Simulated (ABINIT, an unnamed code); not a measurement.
# K2S (Fm-3m): G0W0 on several meshes in ABINIT, part 2 of 2

How does the mesh move the gap of K2S (Fm-3m)?

ABINIT 10.8.3.22 (patched build); PBE and many-body steps on it, plane waves. Known limits of the many-body steps: not at the basis limit; coarse k mesh.

So far. Step 4 (2×2×2): The gap on the mesh goes from 2.40 eV to 3.75 eV, a correction of +1.36 eV. Step 5 (Empty states on the mesh, 4×4×4 mesh, 84 bands): On this mesh the gap is 2.395 eV.

**6. Screening, 4×4×4 mesh, 78 bands, screening to 114.3 eV**

This step: RPA screening on PBE, plane waves, norm-conserving pseudopotentials.

Contents of run.abi:

```
acell 3*1.0 Angstrom
rprim 
  -0.000000000000 3.695500000000 3.695500000000
  3.695500000000 -0.000000000000 3.695500000000
  3.695500000000 3.695500000000 -0.000000000000
ntypat 2
znucl 19 16
natom 3
typat 1 1 2
xred 
  0.250000000000 0.250000000000 0.250000000000
  0.750000000000 0.750000000000 0.750000000000
  0.000000000000 0.000000000000 0.000000000000
pp_dirpath "pseudos"
pseudos "K.upf, S.upf"
ecut 33
ngkpt 4 4 4
nshiftk 1
shiftk 0 0 0
kptopt 1
chksymbreak 0
istwfk *1
occopt 1
irdwfk 1
optdriver 3
nband 78
ecuteps 4.2
inclvkb 2
awtr 1
symchi 1
indata_prefix "in"
outdata_prefix "out"
tmpdata_prefix "tmp"
```

Run with:

```sh
> abinit run.abi > log
```

Numbers of over 12 decimals in the logs are rounded to 6 here.

What it wrote:

```text
.Version 10.8.3.22 of ABINIT. v10.8.2 released Aug 2026.

 Symmetries : space group Fm -3 m (#225); Bravais cF (face-center cubic)
[... echo of the input left out ...]
== DATASET  1 ==================================================================
-   mpi_nproc: 1, omp_nthreads: -1 (-1 if OMP is not activated)

--- !DatasetInfo
iteration_state: {dtset: 1, }
dimensions: {natom: 3, nkpt: 8, mband: 78, nsppol: 1, nspinor: 1, nspden: 1, mpw: 6218, }
cutoff_energies: {ecut:  33.0, pawecutdg:  -1.0, }
electrons: {nelect:   2.40000000E+01, charge:   0.00000000E+00, occopt:   1.00000000E+00, tsmear:   1.00000000E-02, }

 SCREENING: Calculation of the susceptibility and dielectric matrices

 Based on a program developped by R.W. Godby, V. Olevano, G. Onida, and L. Reining.
 Incorporated in ABINIT by V. Olevano, G.-M. Rignanese, and M. Torrent.
.Using double precision arithmetic ; gwpc =  8

[... cell and pseudopotentials left out ...]
--------------------------------------------------------------------------------

 ==== K-mesh for the wavefunctions ====
 Number of points in the irreducible wedge :     8
[... list of points left out ...]
 Together with 48 symmetry operations and time-reversal symmetry
 yields    64 points in the full Brillouin Zone.

 ==== Q-mesh for the screening function ====
 Number of points in the irreducible wedge :     8
[... list of points left out ...]
 Together with 48 symmetry operations and time-reversal symmetry
 yields    64 points in the full Brillouin Zone.

 setmesh: FFT mesh size selected  =    36x   36x   36
          total number of points  =        46656

 vcoul_init : cutoff-mode = AUXILIARY_FUNCTION
 q-points for optical limit:   1
     1)      0.000010    0.000020    0.000030

- screening: taking advantage of time-reversal symmetry
- Maximum band index for partially occupied states nbvw = 12
- Remaining bands to be divided among processors   nbcw = 66
- Number of bands treated by each node ~66

 Number of electrons calculated from density =   24.0000; Expected =   24.0000
 average of density, n =  0.035234
 r_s =    1.8923
 omega_plasma =   18.1067 [eV]

 calculating chi0 at frequencies [eV] :
  1    0.000000E+00    0.000000E+00
  2    0.000000E+00    1.810665E+01

--------------------------------------------------------------------------------
  q-point number  1        q = ( 0.000000, 0.000000, 0.000000) [r.l.u.]
--------------------------------------------------------------------------------
[... chi0 elements left out ...]
 For q-point:  0.000010 0.000020 0.000030
  dielectric constant =   2.8273
  dielectric constant without local fields =   3.5258

  Average fulfillment of the sum rule on Im[epsilon] for q-point    1 :     57.42  [%]
[... wings left out ...]
  q-point number  2        q = ( 0.250000, 0.000000, 0.000000) [r.l.u.]
--------------------------------------------------------------------------------
[... chi0 elements left out ...]
  Average fulfillment of the sum rule on Im[epsilon] for q-point    2 :     69.69  [%]

 [... 6 further q-points ...]
```

This step gave:

```yaml
eps_infinity_with_local_fields_on_this_mesh_along_the_program_s_q_direction: 2.827
the_same_without_local_fields: 3.526
plasma_frequency: 18.11 eV
plane_waves_in_the_screening_matrix: 283
```

**7. 4×4×4**

This step: G0W0 on PBE, plane waves, norm-conserving pseudopotentials.

Changes to run.abi since step 6:

```diff
@@ -24,8 +24,17 @@
 irdwfk 1
-optdriver 3
+optdriver 4
 nband 78
+gwcalctyp 0
+ecutsigx 33
+symsigma 1
+nkptgw 2
+kptgw 
+  0.5000000000 0.5000000000 0.0000000000
+  0.0000000000 0.0000000000 0.0000000000
+bdgw 
+  11 14
+  10 15
 ecuteps 4.2
-inclvkb 2
-awtr 1
-symchi 1
+irdscr 1
+ppmodel 1
 indata_prefix "in"
```

Run with:

```sh
> abinit run.abi > log
```

What it wrote:

```text
.Version 10.8.3.22 of ABINIT. v10.8.2 released Aug 2026.

 Symmetries : space group Fm -3 m (#225); Bravais cF (face-center cubic)
[... echo of the input left out ...]
== DATASET  1 ==================================================================
-   mpi_nproc: 1, omp_nthreads: -1 (-1 if OMP is not activated)

--- !DatasetInfo
iteration_state: {dtset: 1, }
dimensions: {natom: 3, nkpt: 8, mband: 78, nsppol: 1, nspinor: 1, nspden: 1, mpw: 6218, }
cutoff_energies: {ecut:  33.0, pawecutdg:  -1.0, }
electrons: {nelect:   2.40000000E+01, charge:   0.00000000E+00, occopt:   1.00000000E+00, tsmear:   1.00000000E-02, }

 SIGMA: Calculation of the GW corrections

 Based on a program developped by R.W. Godby, V. Olevano, G. Onida, and L. Reining.
 Incorporated in ABINIT by V. Olevano, G.-M. Rignanese, and M. Torrent.
.Using double precision arithmetic ; gwpc =  8

[... cell and pseudopotentials left out ...]
--------------------------------------------------------------------------------

 ==== K-mesh for the wavefunctions ====
 Number of points in the irreducible wedge :     8
[... list of points left out ...]
 Together with 48 symmetry operations and time-reversal symmetry
 yields    64 points in the full Brillouin Zone.

 ==== Q-mesh for screening function ====
 Number of points in the irreducible wedge :     8
[... list of points left out ...]
 Together with 48 symmetry operations and time-reversal symmetry
 yields    64 points in the full Brillouin Zone.

 vcoul_init : cutoff-mode = AUXILIARY_FUNCTION
 q-points for optical limit:   1
     1)      0.000010    0.000020    0.000030
 setmesh: FFT mesh size selected  =    54x   54x   54
          total number of points  =       157464

 Number of electrons calculated from density =   24.0000; Expected =   24.0000
[...]
number of omega for Sigma on real axis              0
 max omega for Sigma on real axis  [eV]           0.00
 zcut for avoiding poles [eV]                     0.10

 EPSILON^-1 parameters (SCR file):
 dimension of the eps^-1 matrix on file            283
 dimension of the eps^-1 matrix used               283
 number of plane-waves for wavefunctions          6183
 number of bands                                    78
 number of q-points in IBZ                           8
 number of frequencies                               2
 number of real frequencies                          1
 number of imag frequencies                          1

 matrix elements of self-energy operator (all in [eV])

 Perturbative Calculation

--- !SelfEnergy_ee
iteration_state: {dtset: 1, }
kpoint     : [   0.500,    0.500,    0.000, ]
spin       : 1
KS_gap     :    3.516
QP_gap     :    5.120
Delta_QP_KS:    1.604
data: !SigmaeeData |
     Band     E0 <VxcDFT>   SigX SigC(E0)      Z dSigC/dE  Sig(E)    E-E0       E
       11   1.680 -12.027 -15.462   2.022   0.783  -0.276 -13.134  -1.107   0.573
       12   1.680 -12.027 -15.462   2.022   0.783  -0.276 -13.134  -1.107   0.573
       13   5.196  -5.968  -2.648  -2.733   0.846  -0.182  -5.472   0.497   5.693
[...]
--- !SelfEnergy_ee
iteration_state: {dtset: 1, }
kpoint     : [   0.000,    0.000,    0.000, ]
spin       : 1
KS_gap     :    2.597
QP_gap     :    4.099
Delta_QP_KS:    1.502
data: !SigmaeeData |
     Band     E0 <VxcDFT>   SigX SigC(E0)      Z dSigC/dE  Sig(E)    E-E0       E
[...]
14   7.147  -9.010  -4.126  -2.942   0.835  -0.198  -7.389   1.622   8.769
       15   7.147  -9.010  -4.126  -2.942   0.835  -0.198  -7.389   1.622   8.769

== END DATASET(S) ==============================================================
================================================================================

 -outvars: echo values of variables after computation  --------
           etotal      0.0000000000E+00
            nband          78
             nkpt           8
          spgroup         225
 [... the other variables as echoed above ...]

 Calculation completed.
```

This step gave:

| Property | Result |
| --- | --- |
| G0W0 gap on the points computed | 3.921 eV |
| starting gap on the mesh | 2.395 eV |
| k of the valence top | 0.5, 0.5, 0 |
| k of the conduction bottom | 0, 0, 0 |
| Z at the valence top | 0.783 |
| Z at the conduction bottom | 0.844 |
| least direct G0W0 gap on the computed points | 4.099 eV |

Against G0W0 in ABINIT (2×2×2 mesh, 78 bands, screening to 114.3 eV, Godby-Needs plasmon pole), the gap moves by +0.169 eV.

**8. The runs together**

| run | mesh | bands | screening cutoff (eV) | DFT gap (eV) | gap on the mesh (eV) | direct (eV) | ε∞ used |
| --- | --- | --- | --- | --- | --- | --- | --- |
| 2×2×2 | 2×2×2 | 78 | 114.3 | 2.395 | 3.752 | 3.940 | 3.40 |
| 4×4×4 | 4×4×4 | 78 | 114.3 | 2.395 | 3.921 | 4.099 | 2.83 |

**9. Summary of results**

| Property | Result |
| --- | --- |
| 2×2×2 | 3.752 eV |
| 4×4×4 | 3.921 eV |
| known limits | not at the basis limit; coarse k mesh |

What this shows: 4×4×4: +0.169 eV against 2×2×2. Bands and cutoff are finite, so the gap is not at the basis limit. The miss can reach some tenths of an eV and take either sign; the mesh is an error of its own. In the G0W0 runs levels were corrected at 2 k points alone, so a gap called «on the mesh» is the least over those, and an edge elsewhere would be missed. The 2×2×2 mesh is coarse for this cell, which bears on the long-range parts of exchange and screening.

[Paths, hosts, dates, memory and timing lines, banners, echoed tables and standing remarks are left out of the program output.]

[Logs are printed without paths, hosts, clocks, repeated set-up lines and the standing remarks that a program may print on its own settings, such as how far it seeks lower states.]

[Runs of the session that timed out or met a known fault of the program may be left out.]

[Hosts, paths, dates, database ids (printed as entryN), source tags and the programs' standing remarks are cut or masked in the printed files.]

[G0W0 gaps are taken among the corrected bands and points alone; a level outside them can change the order at an edge.]

[Where the unnamed code stands beside ABINIT at settings called matched, ABINIT's density can come from a denser mesh and the files from another edition; pairs whose starting gaps differed by over 0.03 eV were left out, so agreement reads better than it is.]
